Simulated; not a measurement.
# Polarisability and absorbance of two-dimensional TeMoS (model structure), part 2 of 2

Aim: how much light one layer of TeMoS (model structure) absorbs, and at which energies. The structure is a model built here, which may or may not match a known phase.

DFT, PBE, plane-wave PAW, default files, scalar-relativistic, independent-particle optical response without local fields.

So far. Step 3 (Ground state and bands): There is a gap, 1.00 eV on the path, so no carriers' term is needed.

### Step 4. Spectrum

The spectrum is a sum over vertical transitions between filled and empty bands at the fixed density, so many empty bands are needed.

This step: DFT, PBE, plane-wave PAW, default files, scalar-relativistic, independent-particle optical response without local fields.

input.yaml

```yaml
crystal:
  lattice:
    - [3.367173944, 0.0, 0.0]
    - [-1.683586972, 2.9160581745, 0.0]
    - [0.0, 0.0, 30.4871834033]
  atoms:
    - { symbol: Te, position: [0.6666666667, 0.3333333333, 0.258246725] }
    - { symbol: Mo, position: [0.0, 0.0, 0.3206928729] }
    - { symbol: S, position: [0.6666666667, 0.3333333333, 0.3689741153] }
  periodic: [true, true, false]
kpoints:
  mp_grid: { grid: [9, 9, 1] }
scf:
  occupations: { method: fixed }
hamiltonian:
  xc: pbe
  pseudopotentials: { kind: paw }
output:
  optics:
    e_range: [0, 15]
    de: 0.05
    sigma: 0.05
    nscf_kmesh: { grid: [18, 18, 1] }
    bands: { spectra_wanted_up_to: 15 }
```

Run with:

```
dft run input.yaml --threads 4 --pin off --max-ram 8192MiB --backend cpu --events-out ev --progress --plain --runs-dir out
```

Numbers of over 12 decimals in the logs are rounded to 6 here.

The log of the run:

```text
[...]
Crystal: 3 atoms, lattice volume = 299.350 Å³
Basis set: ecut = 420 eV, 5897 PW (Γ)
Bands: 22, of which v1, the nominal top of the filled ones, is band 18 counted from 1 (17 counted from 0)
Symmetry: 6 space group operations
[...]
k-points: 12 of 81 (time reversal used)
[...]
SCF iter   1: F=—  HF=-12839.563524 eV  |F-HF|=—  |Δ(HF+E_count)|=         —  Δρ=2.59e-3  dr2=2.50e-2  ethr=1.77e-3  ⟨swp⟩=8.0  Hψ=1506  notcnv=0  defer=22
[...]
SCF iter  11: F=-12839.569688 eV  HF=-12839.569688 eV  |F-HF|=2.18e-11  |Δ(HF+E_count)|=  1.82e-11  Δρ=3.40e-8  dr2=4.82e-12  ethr=1.00e-12  ⟨swp⟩=11.0  Hψ=1791  notcnv=0
SCF 1 converged in 11 iterations: F = -12839.569688 eV  dr2 = 4.82e-12
[...]
output.optics: what the bands over the 74 summed would add to eps1, eps2 and the energy-loss function is held between a lower and an upper bound (7 Lanczos steps). eps1, eps2 and their loss function (loss_summed_bands) are given on every row as the summed bands alone make them. Along an axis, on a row where the two bounds hold the loss function to about 1 % of the greater of itself and 0.5 % of |1/eps|, its cell (loss_completed) is given, with the completed eps1 and eps2 that it is formed of (a cell that is left empty reads nan in the table and null in the record). The two bounds hold it so along every axis on all 301 rows up to 15.000 eV. [rest of the remark cut]
SCF converged after 11 iterations
Free energy (F): -12839.569688 eV
[...]
Internal energy: -12839.569688 eV  (E = F + TS)
E sigma→0 (E₀):  -12839.569688 eV
Fermi energy:    -5.112418 eV
[...]
--- Band table (eV; the first three rows and the last of 12) ---
  k-point 0: bands = [... 14 lower, -7.6490, -6.1724, -6.1724, -5.1124, -2.6683, -2.6683, -1.6364, -1.6364]
  k-point 1: bands = [... 14 lower, -7.5298, -6.4113, -6.3070, -5.1929, -2.8786, -2.6041, -2.5693, -1.8290]
  k-point 2: bands = [... 14 lower, -7.8118, -6.8853, -6.3860, -5.6424, -3.6996, -2.9351, -2.6837, -1.7610]
  k-point 11: bands = [... 14 lower, -8.5993, -8.2784, -7.2281, -5.5126, -4.1105, -3.0361, -2.3802, -1.0900]
```

The job ended after 30 s (4 threads of Intel Xeon 6975P-C (Granite Rapids), shared host; peak memory 1.4 GiB).

Read-outs, printed or worked out from the files:

| Property | Result |
| --- | --- |
| static polarisability along x | 9.708 Å |
| onset (0.5 % absorbance, or the direct gap if higher) | 1.402 eV |
| strongest absorbance peak | 3.454 eV |
| peak absorbance | 26.07 % |
| least direct gap on the mesh | 1.402 eV |
| bands summed | 74 |
| spectra valid up to | 21.73 eV |
| program's estimate of the k-sum error in Im epsilon | 0.14 % |
| electrons in the f-sum | 23.73 |

The absorbance of the free sheet, E ∥ x or y has structure finer than the step of the table below, so its rows give means over 0.5 eV, whole bins alone (the curve runs from 0 to 15 eV). Peaks (eV: height): 1.90: 16.9, 2.70: 23.8, 3.15: 24.5, 3.45: 26.1, 4.15: 20.0, 5.30: 18.8, 8.85: 14.8.

Absorbance of the free sheet, E ∥ x or y against photon energy; means over each step:

| photon energy (eV) | absorbance of the free sheet, E ∥ x or y (%) |
| --- | --- |
| 1.0 | 0 |
| 1.5 | 4.97 |
| 2.0 | 10.1 |
| 2.5 | 17.8 |
| 3.0 | 19.4 |
| 3.5 | 20.2 |
| 4.0 | 15.0 |
| 4.5 | 13.7 |
| 5.0 | 13.7 |
| 5.5 | 15.4 |
| 6.0 | 11.7 |
| 6.5 | 6.99 |
| 7.0 | 8.14 |
| 7.5 | 8.47 |
| 8.0 | 8.03 |
| 8.5 | 10.3 |
| 9.0 | 13.9 |
| 9.5 | 12.9 |
| 10.0 | 11.4 |
| 10.5 | 11.6 |
| 11.0 | 10.5 |
| 11.5 | 10.2 |
| 12.0 | 9.72 |
| 12.5 | 7.90 |
| 13.0 | 8.13 |
| 13.5 | 7.69 |
| 14.0 | 7.13 |
| 14.5 | 6.30 |

The Im polarisability per area, E ∥ x or y has structure finer than the step of the table below, so its rows give means over 0.25 eV, whole bins alone (the curve runs from 0 to 15 eV). Peaks (eV: height): 1.900: 17.1, 2.700: 18.7, 3.150: 16.7, 3.450: 16.6, 4.150: 9.62, 5.300: 6.96.

Table of Im polarisability per area, E ∥ x or y by photon energy; means over each step:

photon energy (eV), Im polarisability per area, E ∥ x or y (Å) and a bar:
```
     1.00        0.0 
     1.25        0.2 
     1.50        5.9 ############
     1.75       11.3 ######################
     2.00        9.8 ###################
     2.25        7.2 ##############
     2.50       13.9 ###########################
     2.75       15.4 ##############################
     3.00       11.7 #######################
     3.25       13.6 ##########################
     3.50       13.4 ##########################
     3.75        7.5 ###############
     4.00        6.9 ##############
     4.25        6.8 #############
     4.50        6.2 ############
     4.75        4.1 ########
     5.00        5.2 ##########
     5.25        6.2 ############
     5.50        5.5 ###########
     5.75        3.9 ########
     6.00        3.6 #######
     6.25        2.1 ####
     6.50        2.0 ####
     6.75        1.9 ####
     7.00        2.1 ####
     7.25        1.8 ###
     7.50        2.1 ####
     7.75        1.9 ####
     8.00        1.6 ###
     8.25        1.9 ####
     8.50        2.0 ####
     8.75        2.8 ######
     9.00        2.8 #####
     9.25        2.5 #####
     9.50        2.5 #####
     9.75        2.2 ####
    10.00        2.0 ####
    10.25        2.1 ####
    10.50        2.0 ####
    10.75        1.9 ####
    11.00        1.7 ###
    11.25        1.5 ###
    11.50        1.6 ###
    11.75        1.6 ###
    12.00        1.4 ###
    12.25        1.2 ##
    12.50        1.1 ##
    12.75        1.0 ##
    13.00        1.1 ##
    13.25        1.1 ##
    13.50        1.0 ##
    13.75        0.9 ##
    14.00        0.9 ##
    14.25        0.8 ##
    14.50        0.7 #
    14.75        0.7 #
```

The Re polarisability per area, E ∥ x or y by photon energy:

| photon energy (eV) | Re polarisability per area, E ∥ x or y (Å) |
| --- | --- |
| 0.0 | 9.71 |
| 0.5 | 10.1 |
| 1.0 | 11.7 |
| 1.5 | 16.1 |
| 2.0 | 4.18 |
| 2.5 | 10.5 |
| 3.0 | 4.97 |
| 3.5 | -4.00 |
| 4.0 | -0.0201 |
| 4.5 | -1.77 |
| 5.0 | -0.582 |
| 5.5 | -2.37 |
| 6.0 | -3.45 |
| 6.5 | -1.31 |
| 7.0 | -1.12 |
| 7.5 | -0.203 |
| 8.0 | -0.493 |
| 8.5 | 0.0968 |
| 9.0 | -0.827 |
| 9.5 | -0.989 |
| 10.0 | -1.02 |
| 10.5 | -1.06 |
| 11.0 | -1.52 |
| 11.5 | -1.25 |
| 12.0 | -1.53 |
| 12.5 | -1.34 |
| 13.0 | -1.12 |
| 13.5 | -1.19 |
| 14.0 | -1.15 |
| 14.5 | -1.14 |
| 15.0 | -1.14 |

### Step 5. Static response with local fields

A static field by perturbation theory: the induced potential is included, and the Born charges come with it.

This step: DFT, PBE, plane-wave PAW, default files, scalar-relativistic, static field response by perturbation theory with local fields.

input.yaml: that of step 4 with these lines changed.

```diff
@@ -17,8 +17,2 @@
   pseudopotentials: { kind: paw }
-output:
-  optics:
-    e_range: [0, 15]
-    de: 0.05
-    sigma: 0.05
-    nscf_kmesh: { grid: [18, 18, 1] }
-    bands: { spectra_wanted_up_to: 15 }
+dielectric: {}
```

The log of the run:

```text
[...]
Crystal: 3 atoms, lattice volume = 299.350 Å³
Basis set: ecut = 420 eV, 5897 PW (Γ), exchange–correlation on 48×48×432 points (8 copies of the dense FFT grid, shifted against one another)
Bands: 22, of which v1, the nominal top of the filled ones, is band 18 counted from 1 (17 counted from 0)
Symmetry: 6 space group operations
k-points: 25 of 81 (irreducible under 2 space group operations, time reversal used)
[...]
SCF iter   1: F=—  HF=-12839.563394 eV  |F-HF|=—  |Δ(HF+E_count)|=         —  Δρ=2.58e-3  dr2=2.50e-2  ethr=1.77e-3  ⟨swp⟩=8.1  Hψ=3123  notcnv=0  defer=46
[...]
SCF iter  11: F=-12839.569670 eV  HF=-12839.569670 eV  |F-HF|=1.82e-11  |Δ(HF+E_count)|=  5.22e-10  Δρ=3.49e-8  dr2=8.94e-12  ethr=1.00e-12  ⟨swp⟩=11.5  Hψ=3012  notcnv=0
SCF 1 converged in 11 iterations: F = -12839.569670 eV  dr2 = 8.94e-12
[...]
DFPT response loops at Γ: preconditioner auto → none (the input reference at scf.mixing.eps_inf says where Resta's filter doesn't serve); β = 0.50; Broyden in place of MSR1
── the response to a field inside a basis, on 12×12×1 k-points: an SCF that follows is theirs, and a resumed run solves both again ──
Bands: 19, of which v1, the nominal top of the filled ones, is band 18 counted from 1 (17 counted from 0)
k-points: 42
[...]
Eigensolver: Dense (42 Hₖ)
SCF iter   1: F=—  HF=-12839.560725 eV  |F-HF|=—  |Δ(HF+E_count)|=         —  Δρ=8.09e-5  dr2=4.10e-6  ethr=1.00e-1
[...]
SCF iter   4: F=-12839.560730 eV  HF=-12839.560730 eV  |F-HF|=4.97e-8  |Δ(HF+E_count)|=   5.26e-7  Δρ=2.58e-6  dr2=6.59e-8  ethr=3.73e-9
SCF 1 converged in 4 iterations: F = -12839.560730 eV  dr2 = 6.59e-8
[...]
SCF converged after 11 iterations
Free energy (F): -12839.569670 eV
[...]
Internal energy: -12839.569670 eV  (E = F + TS)
E sigma→0 (E₀):  -12839.569670 eV
Fermi energy:    -5.112519 eV
[...]
--- Band table (eV; the first three rows and the last of 25) ---
  k-point 0: bands = [... 14 lower, -7.6491, -6.1725, -6.1725, -5.1125, -2.6684, -2.6684, -1.6365, -1.6365]
  k-point 1: bands = [... 14 lower, -7.5299, -6.4114, -6.3071, -5.1930, -2.8787, -2.6042, -2.5694, -1.8291]
  k-point 2: bands = [... 14 lower, -7.8119, -6.8854, -6.3860, -5.6424, -3.6997, -2.9352, -2.6839, -1.7611]
  k-point 24: bands = [... 14 lower, -8.3705, -7.7147, -6.8031, -5.7733, -3.9330, -3.3565, -2.6150, -1.5956]
--- Dielectric response (ions clamped): 3 representative field directions + reference, inside a basis on a mesh of 144 k-points (Σ response iterations 21) ---
  ε∞ (high-frequency dielectric tensor):
        4.813579     0.000000     0.000000
        0.000000     4.813579     0.000000
        0.000000     0.000000     1.186950
  α∞ (the layer's polarisability for a field applied outside it; Å, Gaussian; ε∞ is over the cell's 30.487 Å):
        9.252098     0.000000     0.000000
        0.000000     9.252098     0.000000
        0.000000     0.000000     0.453558
  Born effective charges Z* (e; rows j = field, columns β = displacement):
    site 0:
         1.79234   -0.00000   -0.00000
         0.00000    1.79234   -0.00000
        -0.00000   -0.00000    0.05849
    site 1:
        -2.19955   -0.00000    0.00000
         0.00000   -2.19955    0.00000
         0.00000   -0.00000   -0.08201
    site 2:
         0.40721    0.00000   -0.00000
        -0.00000    0.40721    0.00000
        -0.00000    0.00000    0.02353
  Z* charge neutrality: 1.693e-3 e pre-enforcement
  solved inside a basis spanned on kpoints, on 12×12×1 k-points transformed towards the longest dipole: ε∞ is read to err by 1.6e-2, Z* by 1.8e-2 e (field_mesh: kpoints solves on kpoints); Z* is corrected for what the basis lacks
```

Wall time 24 s (4 threads); peak memory 1.3 GiB.

Read-outs, printed or worked out from the files:

```
static polarisability along x : 9.252 Å
```

Polarisability per area with local fields (Å):

```
9.25 0.00 0.00
0.00 9.25 0.00
0.00 0.00 0.45
```

Diagonal elements. Born, by row:

```csv
atom,Z*xx (e),Z*yy (e),Z*zz (e)
Te1,1.792,1.792,0.058
Mo2,-2.2,-2.2,-0.082
S3,0.407,0.407,0.024
```

The principal values of the polarisability per area with local fields are 0.45, 9.25 and 9.25 Å.

### Step 6. Results

```yaml
gap_on_the_path: 1.00 eV
least_direct_gap_on_the_path: 1.40 eV
static_polarisability_along_x: 9.71 Å
onset_0p5_absorbance_or_the_direct_gap_if_higher: 1.40 eV
strongest_absorbance_peak: 3.45 eV
peak_absorbance: 26.1 %
static_polarisability_along_x_static_response_with_local_fields: 9.25 Å
```

At this level (PBE, independent particles) the TeMoS sheet has a static in-plane polarisability of 9.71 Å (9.25 Å with local fields) and absorbs 7.1 % of green light at normal incidence. The gap is indirect (1.00 eV), so absorption without phonons can begin only at the direct gap of 1.40 eV. Lines 0.05 eV wide carry a tail of absorption under the direct gap, past the threshold already at 1.35 eV. In the base run the highest peak of the absorbance is 26.1 % of normally incident light, at 3.45 eV (E ∥ x, up to 15 eV). With local fields and the functional's kernel the static response is 9.25 against 9.71 for independent particles (-5 %). In the base spectrum excitons and phonon-assisted transitions are missing, and so are local fields; PBE gaps are as a rule too small, which pulls the onset down and the polarisability up. In the base run ε includes the program's bounded estimate of what the bands above those summed add. Spin-orbit coupling is left out although heavy atoms are present. In the base run the cell is 30.5 Å high, and the in-plane polarisability is (ε − 1) times that height over 4π; a run in another cell uses its own height.

[Logs are printed without paths, hosts, clocks, repeated set-up lines and the standing remarks that a program may print on its own settings, such as how far it seeks lower states.]

[Hosts, paths, dates, database ids (printed as entryN), source tags and the programs' standing remarks are cut or masked in the printed files.]
